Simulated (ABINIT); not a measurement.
## K2Te (Fm-3m): Bethe-Salpeter spectra with ABINIT

Aim: the absorption spectrum of K2Te (Fm-3m) with electron-hole interaction, and what each part of the kernel does.

Calculated with ABINIT 10.8.3; LDA and many-body steps on it, plane waves.

Report form: the programs' logs are mostly left out.

The database entry behind the starting cell differs from later determinations by our own check (0.1 to 0.3 % short, probably kX units), so it need not match the best structure at ambient conditions.

**1. The starting structure**

It takes space group Fm-3m (No. 225, cubic). Conventional cell: a = 8.152 Å, b = 8.152 Å, c = 8.152 Å, α = 90.00°, β = 90.00°, γ = 90.00°. Nearest to K lie 4 Te at 3.53 Å. Te has 8 K at 3.53 Å nearest. Farther neighbours and most contacts between anions are not listed.

The cell and positions come from the Crystallography Open Database and are kept as given unless a step says otherwise. Spin-orbit coupling is left out unless a step names it.

**2. Empty states on the mesh, 2×2×2 mesh, 91 bands**

This step: ABINIT 10.8.3; DFT, LDA, plane waves, norm-conserving pseudopotentials.

The sums over transitions need many empty states on a uniform mesh; this step solves for them.

File run.abi:

```
acell 3*1.0 Angstrom
rprim 
  -0.000000000000 4.076000000000 4.076000000000
  4.076000000000 -0.000000000000 4.076000000000
  4.076000000000 4.076000000000 -0.000000000000
ntypat 2
znucl 19 52
natom 3
typat 1 1 2
xred 
  0.250000000000 0.250000000000 0.250000000000
  0.750000000000 0.750000000000 0.750000000000
  0.000000000000 0.000000000000 0.000000000000
pp_dirpath "pseudos"
pseudos "K.upf, Te.upf"
ecut 34
ngkpt 2 2 2
nshiftk 1
shiftk 0 0 0
kptopt 1
chksymbreak 0
iscf -2
irdden 1
istwfk *1
nband 91
nbdbuf 8
tolwfr 1e-09
nstep 60
prtvol 0
indata_prefix "in"
outdata_prefix "out"
tmpdata_prefix "tmp"
```

On the command line:

```console
$ OMP_NUM_THREADS=1 mpirun -n 4 abinit run.abi > log
```

Elapsed: 22 s, on 4 MPI ranks of Intel Xeon 6975P-C (Granite Rapids), shared host; peak memory 0.4 GiB; 87 s of CPU time.

Numbers from this step:

- gap: 1.961 eV
- k of the valence top: 0.5, 0, 0
- k of the conduction bottom: 0, 0, 0
- least direct gap: 2.020 eV
- k points computed: 3
- lowest point of the top converged band, above the valence top: 31.90 eV

On this mesh the gap is 1.961 eV.

The density comes from a self-consistent run that is not shown.

**3. Screening, 2×2×2 mesh, 83 bands, screening to 98 eV**

The RPA dielectric matrix is built and inverted for each q.

This step: RPA screening on LDA, plane waves, norm-conserving pseudopotentials.

Edit run.abi of step 2 so:

```diff
@@ -21,10 +21,11 @@
 chksymbreak 0
-iscf -2
-irdden 1
 istwfk *1
-nband 91
-nbdbuf 8
-tolwfr 1e-09
-nstep 60
-prtvol 0
+occopt 1
+irdwfk 1
+optdriver 3
+nband 83
+ecuteps 3.6
+inclvkb 2
+awtr 1
+symchi 1
 indata_prefix "in"
```

Elapsed: 12 s, on 4 MPI ranks; peak memory 1 GiB; 47 s of CPU time.

This step gave:

| Quantity | Value |
| --- | --- |
| ε∞ with local fields, on this mesh, along the program's q direction | 5.163 |
| the same without local fields | 6.379 |
| plasma frequency | 18.61 eV |
| plane waves in the screening matrix | 307 |

Local fields lower ε∞ by 19 %. On a Γ-centred mesh this coarse the value itself is usually too large, while a short band sum pulls it down.

**4. Self-energy, 2×2×2 mesh, 83 bands, screening to 98 eV**

The self-energy is evaluated for the states that the input lists, and the levels follow from it, in one-shot runs by the linearised quasiparticle equation.

This step: G0W0 on LDA, plane waves, norm-conserving pseudopotentials.

Edit run.abi of step 3 so:

```diff
@@ -24,8 +24,17 @@
 irdwfk 1
-optdriver 3
+optdriver 4
 nband 83
+gwcalctyp 0
+ecutsigx 34
+symsigma 1
+nkptgw 2
+kptgw 
+  0.5000000000 0.0000000000 0.0000000000
+  0.0000000000 0.0000000000 0.0000000000
+bdgw 
+  16 19
+  15 20
 ecuteps 3.6
-inclvkb 2
-awtr 1
-symchi 1
+irdscr 1
+ppmodel 1
 indata_prefix "in"
```

Wall time 7.7 s (4 MPI ranks); peak memory 1.1 GiB.

Numbers from this step:

```yaml
g0w0_gap_on_the_points_computed: 3.490 eV
starting_gap_on_the_mesh: 1.961 eV
k_of_the_valence_top: 0.5, 0, 0
k_of_the_conduction_bottom: 0, 0, 0
least_direct_g0w0_gap_on_the_computed_points: 3.531 eV
```

The gap on the mesh goes from 1.96 eV to 3.49 eV, a correction of +1.53 eV.

The gap opens by 1.529 eV; the next steps shift the empty bands rigidly by 1.529 eV.

**5. Excitons**

Light makes an electron and a hole together. The Bethe-Salpeter equation adds their screened attraction and their exchange, in a window of bands around the gap.

This step: Bethe-Salpeter equation on LDA with a scissors shift, plane waves, norm-conserving pseudopotentials.

Edit run.abi of step 4 so:

```diff
@@ -24,17 +24,17 @@
 irdwfk 1
-optdriver 4
-nband 83
-gwcalctyp 0
-ecutsigx 34
-symsigma 1
-nkptgw 2
-kptgw 
-  0.5000000000 0.0000000000 0.0000000000
-  0.0000000000 0.0000000000 0.0000000000
-bdgw 
-  16 19
-  15 20
+optdriver 99
+bs_calctype 1
+mbpt_sciss 1.529 eV
+bs_loband 15
+nband 26
+bs_exchange_term 1
+bs_coulomb_term 11
+bs_coupling 0
+bs_algorithm 1
+bs_freq_mesh 0 10 0.1 eV
+zcut 0.15 eV
 ecuteps 3.6
+ecutwfn 17
+inclvkb 2
 irdscr 1
-ppmodel 1
 indata_prefix "in"
```

Wall time 6 s (4 MPI ranks); peak memory 0.46 GiB.

Numbers from this step:

```
direct gap of the transition levels                            : 3.549 eV
transitions in the window                                      : 216
first strong exciton (over a fiftieth of the strongest listed) : 2.878 eV
lowest state                                                   : 2.878 eV
binding of the lowest state below the direct gap               : 0.6700 eV
Coulomb term of one mesh cell                                  : 0.7712 eV
```

The binding is 0.87 times the screened Coulomb term of one mesh cell (0.77 eV), so it is not shown settled.

The lowest state lies at 2.878 eV, 0.670 eV under the direct gap.

Lines within 3 meV are set at the lowest of them, and the highest group, which the list may cut short, is left out. Lines of the exciton spectrum (strongest = 100):

```
position (eV)  lines merged  oscillator strength, relative
        2.878             1                             52
        2.882             2                            100
        3.819             1                            0.0
        3.893             2                            3.8
        3.945             2                            9.4
        3.979             1                            6.3
        4.579             2                             15
        4.589             1                            0.0
        4.617             1                             20
        4.655             2                            0.3
```

Mean over the three Cartesian directions of q; broadening 0.15 eV; transition window only. Limits: finite bands, cutoff and mesh; exchange with frozen shells missing; no spin-orbit coupling; coarse k mesh; exciton not shown settled in the k mesh. Table of ε₂ by photon energy; read off at these points:

```csv
photon energy (eV),BSE,no electron-hole interaction,"Kohn-Sham, no shift"
0.00,0,0,0
0.30,0.0275,0.014,0.061
0.50,0.0474,0.0238,0.109
0.80,0.0825,0.0399,0.207
1.10,0.129,0.0591,0.384
1.40,0.200,0.0835,0.815
1.60,0.271,0.104,1.62
1.90,0.458,0.147,8.37
2.20,0.909,0.215,5.77
2.40,1.71,0.288,2.21
2.70,7.60,0.491,1.57
2.90,18.2,0.785,2.95
3.00,11.4,1.05,4.05
3.20,3.56,2.24,2.46
3.50,1.49,12.4,3.80
3.80,2.09,3.86,15.2
4.10,2.22,1.56,8.62
4.30,2.16,1.83,5.23
4.60,7.10,3.68,3.52
4.80,8.95,2.30,6.00
4.90,7.48,2.54,6.83
5.10,6.99,5.37,2.55
5.40,3.34,12.5,1.15
5.60,5.63,8.30,1.48
5.70,5.41,8.68,1.28
5.90,2.36,4.04,0.896
6.20,0.891,3.78,1.58
6.50,0.774,5.17,5.83
6.80,0.741,1.38,3.25
7.00,0.960,1.21,3.14
7.30,3.54,1.06,1.76
7.50,5.35,0.922,0.976
7.60,5.02,1.07,0.927
7.80,2.86,2.18,1.15
8.10,2.21,6.13,1.87
8.40,2.83,3.27,0.469
8.60,1.88,3.29,0.256
8.90,3.24,1.40,0.147
9.00,3.70,1.04,0.129
9.20,2.21,0.998,0.102
9.50,0.552,1.65,0.0776
9.70,0.315,1.48,0.0664
10.00,0.181,0.368,0.0541
```

**6. Triplet (no exchange term)**

Edit run.abi of step 5 so:

```diff
@@ -28,4 +28,4 @@
 bs_loband 15
-nband 26
-bs_exchange_term 1
+nband 21
+bs_exchange_term 0
 bs_coulomb_term 11
@@ -33,3 +33,3 @@
 bs_algorithm 1
-bs_freq_mesh 0 10 0.1 eV
+bs_freq_mesh 0 8 0.05 eV
 zcut 0.15 eV
```

Run time: 4.1 s. Hardware: 4 MPI ranks; peak memory 0.42 GiB; 16 s of CPU time.

The lowest triplet lies at 2.802 eV; without spin-orbit coupling triplets are dark, so no spectrum is read.

**7. Beyond Tamm-Dancoff**

Edit run.abi of step 6 so:

```diff
@@ -29,5 +29,5 @@
 nband 21
-bs_exchange_term 0
+bs_exchange_term 1
 bs_coulomb_term 11
-bs_coupling 0
+bs_coupling 1
 bs_algorithm 1
```

The job ended after 4.4 s (4 MPI ranks; peak memory 0.42 GiB).

Numbers from this step:

```yaml
direct_gap_of_the_transition_levels: 3.549 eV
transitions_in_the_window: 96
lowest_state: 2.89 eV
binding_of_the_lowest_state_below_the_direct_gap: 0.6585 eV
coulomb_term_of_one_mesh_cell: 0.7712 eV
```

The binding is 0.85 times the screened Coulomb term of one mesh cell (0.77 eV), so it is not shown settled.

The lowest state lies at 2.890 eV, 0.659 eV under the direct gap.

The ε₂ has structure finer than the step of the table below, so its rows give means over 0.2 eV, whole bins alone (the curve runs from 0 to 7.95 eV). Peaks (eV: height): BSE 2.90: 17.3, 4.80: 8.70, 5.65: 6.47; no electron-hole interaction 3.55: 13.7, 5.30: 15, 6.40: 6.97; Kohn-Sham, no shift 2.00: 13.4, 3.80: 15.2, 4.85: 6.85.

Mean over the three Cartesian directions of q; broadening 0.15 eV; transition window only. Limits: finite bands, cutoff and mesh; exchange with frozen shells missing; no spin-orbit coupling; coarse k mesh; exciton not shown settled in the k mesh. Table of ε₂ by photon energy; means over each step:

```
photon energy (eV)     BSE  no electron-hole interaction  Kohn-Sham, no shift
               0.2  0.0167                       0.00893               0.0394
               0.4  0.0344                        0.0181               0.0828
               0.6  0.0538                        0.0279                0.136
               0.8  0.0763                        0.0385                0.206
               1.0   0.104                        0.0505                0.310
               1.2   0.138                        0.0644                0.485
               1.4   0.185                        0.0811                0.829
               1.6   0.252                         0.102                 1.69
               1.8   0.355                         0.128                 4.79
               2.0   0.527                         0.163                 11.8
               2.2   0.857                         0.212                 6.24
               2.4    1.63                         0.285                 2.31
               2.6    4.10                         0.402                 1.54
               2.8    12.8                         0.615                 2.07
               3.0    11.5                          1.07                 3.66
               3.2    3.70                          2.37                 2.58
               3.4    1.76                          7.40                 2.81
               3.6    1.38                          11.3                 6.77
               3.8    2.06                          4.16                 13.6
               4.0    2.72                          1.88                 8.76
               4.2    1.89                          1.59                 7.58
               4.4    2.79                          2.70                 3.96
               4.6    6.25                          3.51                 3.57
               4.8    8.17                          2.39                 5.75
               5.0    6.44                          3.58                 4.46
               5.2    5.13                          9.90                 1.67
               5.4    3.38                          12.3                 1.06
               5.6    5.46                          8.41                 1.20
               5.8    4.41                          6.12                0.732
               6.0    1.84                          3.59                0.447
               6.2   0.934                          3.98                0.484
               6.4   0.788                          6.24                0.874
               6.6    1.06                          3.09                0.594
               6.8   0.669                          1.32                0.258
               7.0   0.406                          1.09                0.160
               7.2   0.446                          1.12                0.118
               7.4   0.794                         0.585               0.0941
               7.6   0.515                         0.432               0.0783
               7.8   0.222                         0.598               0.0668
```

**8. Model screening**

Edit run.abi of step 7 so:

```diff
@@ -28,8 +28,8 @@
 bs_loband 15
-nband 21
+nband 26
 bs_exchange_term 1
-bs_coulomb_term 11
-bs_coupling 1
-bs_algorithm 1
-bs_freq_mesh 0 8 0.05 eV
+bs_coulomb_term 21
+bs_coupling 0
+bs_algorithm 2
+bs_freq_mesh 0 10 0.1 eV
 zcut 0.15 eV
@@ -38,3 +38,6 @@
 inclvkb 2
-irdscr 1
+mdf_epsinf 5.16
+irdden 1
+bs_haydock_niter 300
+bs_haydock_tol -0.02 0
 indata_prefix "in"
```

Wall time 7.7 s (4 MPI ranks); peak memory 0.46 GiB; 30 s of CPU time.

This step gave:

| Quantity | Value |
| --- | --- |
| direct gap of the transition levels | 3.549 eV |
| transitions in the window | 216 |
| Coulomb term of one mesh cell | 0.7712 eV |

**9. Empty states on the mesh, 4×4×4 mesh, 32 bands**

This step: DFT, LDA, plane waves, norm-conserving pseudopotentials.

File run.abi:

```
acell 3*1.0 Angstrom
rprim 
  -0.000000000000 4.076000000000 4.076000000000
  4.076000000000 -0.000000000000 4.076000000000
  4.076000000000 4.076000000000 -0.000000000000
ntypat 2
znucl 19 52
natom 3
typat 1 1 2
xred 
  0.250000000000 0.250000000000 0.250000000000
  0.750000000000 0.750000000000 0.750000000000
  0.000000000000 0.000000000000 0.000000000000
pp_dirpath "pseudos"
pseudos "K.upf, Te.upf"
ecut 34
ngkpt 4 4 4
nshiftk 1
shiftk 0.11 0.21 0.31
kptopt 3
chksymbreak 0
iscf -2
irdden 1
istwfk *1
nband 32
nbdbuf 4
tolwfr 1e-09
nstep 60
prtvol 0
indata_prefix "in"
outdata_prefix "out"
tmpdata_prefix "tmp"
```

Elapsed: 1.9 min, on 4 MPI ranks; peak memory 0.62 GiB.

This step gave:

* gap: 2.065 eV
* k of the valence top: -0.4725, 0.0525, 0.0775
* k of the conduction bottom: 0.0275, 0.0525, 0.0775
* least direct gap: 2.121 eV
* k points computed: 64
* lowest point of the top converged band, above the valence top: 8.409 eV

On this mesh the gap is 2.065 eV.

**10. Denser, shifted k mesh (4×4×4)**

This step: Bethe-Salpeter equation on LDA with a scissors shift, plane waves, norm-conserving pseudopotentials.

Edit run.abi of step 9 so:

```diff
@@ -21,10 +21,23 @@
 chksymbreak 0
-iscf -2
+istwfk *1
+occopt 1
+irdwfk 1
+optdriver 99
+bs_calctype 1
+mbpt_sciss 1.529 eV
+bs_loband 15
+nband 26
+bs_exchange_term 1
+bs_coulomb_term 21
+bs_coupling 0
+bs_algorithm 2
+bs_freq_mesh 0 10 0.1 eV
+zcut 0.15 eV
+ecuteps 3
+ecutwfn 17
+inclvkb 2
+mdf_epsinf 5.16
 irdden 1
-istwfk *1
-nband 32
-nbdbuf 4
-tolwfr 1e-09
-nstep 60
-prtvol 0
+bs_haydock_niter 300
+bs_haydock_tol -0.02 0
 indata_prefix "in"
```

Run time: 2.1 min. Hardware: 4 MPI ranks; peak memory 2.1 GiB; 8.4 min of CPU time.

This step gave:

| Quantity | Value |
| --- | --- |
| direct gap of the transition levels | 3.649 eV |
| transitions in the window | 1728 |
| Coulomb term of one mesh cell | 0.3856 eV |

(Part 1 of 2 ends here.)

[Paths, hosts, dates, memory and timing lines, banners, echoed tables and standing remarks are left out of the program output.]

[Logs are printed without paths, hosts, clocks, repeated set-up lines and the standing remarks that a program may print on its own settings, such as how far it seeks lower states.]

[Runs of the session that timed out or met a known fault of the program may be left out.]

[Hosts, paths, dates, database ids (printed as entryN), source tags and the programs' standing remarks are cut or masked in the printed files.]

[G0W0 gaps are taken among the corrected bands and points alone; a level outside them can change the order at an edge.]

[Where the unnamed code stands beside ABINIT at settings called matched, ABINIT's density can come from a denser mesh and the files from another edition; pairs whose starting gaps differed by over 0.03 eV were left out, so agreement reads better than it is.]
